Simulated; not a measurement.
## BeTe (F-43m): refractive index against wavelength

The refractive index of BeTe (F-43m) below the direct gap (3.59 eV on the mesh) is read from one computed spectrum, n = √(Re ε).

The structure is cubic, space group F-43m (No. 216). The conventional cell has a = 5.540 Å, b = 5.540 Å, c = 5.540 Å, α = 90.00°, β = 90.00°, γ = 90.00°. Around Te on site c lie 4 Be at 2.40 Å. Be on site a has 4 Te at 2.40 Å as nearest neighbours.

Method: PBE, independent particles, k-mesh 8×8×8 with interpolation inside its cells, Gaussian parameter 0.15 eV.

Launch of the response step: `dft run input.yaml --threads 4 --pin off --max-ram 8192MiB --backend cpu --events-out ev --progress --plain --runs-dir out`. The run took 3 s, on 4 threads of AMD EPYC 9R14 (Zen 4), with other jobs on the host.

| wavelength (nm) | photon energy E (eV) | n |
| --- | --- | --- |
| 1550 | 0.800 | 2.8710 |
| 1310 | 0.946 | 2.8828 |
| 1064 | 1.165 | 2.9046 |
| 850 | 1.459 | 2.9425 |
| 700 | 1.771 | 2.9959 |
| 633 | 1.959 | ? |
| 532 | 2.331 | 3.1356 |

In the single-oscillator model n² − 1 = E₀E_d/(E₀² − E²), so 1/(n² − 1) = E₀/E_d − E²/(E₀E_d) is linear in E².

Working, on the rows shown:

| x = E² (eV²) | y = 1/(n² − 1) |
| --- | --- |
| 0.639837 | 0.138071 |
| 0.895757 | 0.136789 |
| 1.35784 | 0.134468 |
| 2.12762 | 0.130577 |
| 3.13716 | 0.125385 |
| 5.43137 | 0.113225 |

Means: x̄ = 2.2649, ȳ = 0.12975. Σ(x − x̄)(y − ȳ) = -0.08369, Σ(x − x̄)² = 16.14. Slope = -0.08369 / 16.14 = -0.005184; intercept = ȳ − slope · x̄ = 0.14149. Turned back into n, the line misses the rows shown by at most 0.0016.

Q: Fill in the last column of the withheld row.

A: At x = 3.8364 the line gives y = 0.12161, that is 3.0370. The run gave 3.0355, so the interpolation is off by 0.0015, 0.6 % of the range in the table.

Refitted with all rows, the slope is -0.005174 and the intercept 0.14149. These give E₀ = √(intercept/−slope) = 5.23 eV and E_d = E₀/intercept = 37.0 eV; E₀ is 1.5 times the direct gap. The electronic limit at long wavelengths, without lattice vibrations, is n = √(1 + 1/intercept) = 2.840. The cell comes from an older database entry, whose edges can be off by a per cent or so. Excitons are left out and so are local fields; PBE gaps are as a rule too small. Spin-orbit coupling is left out.
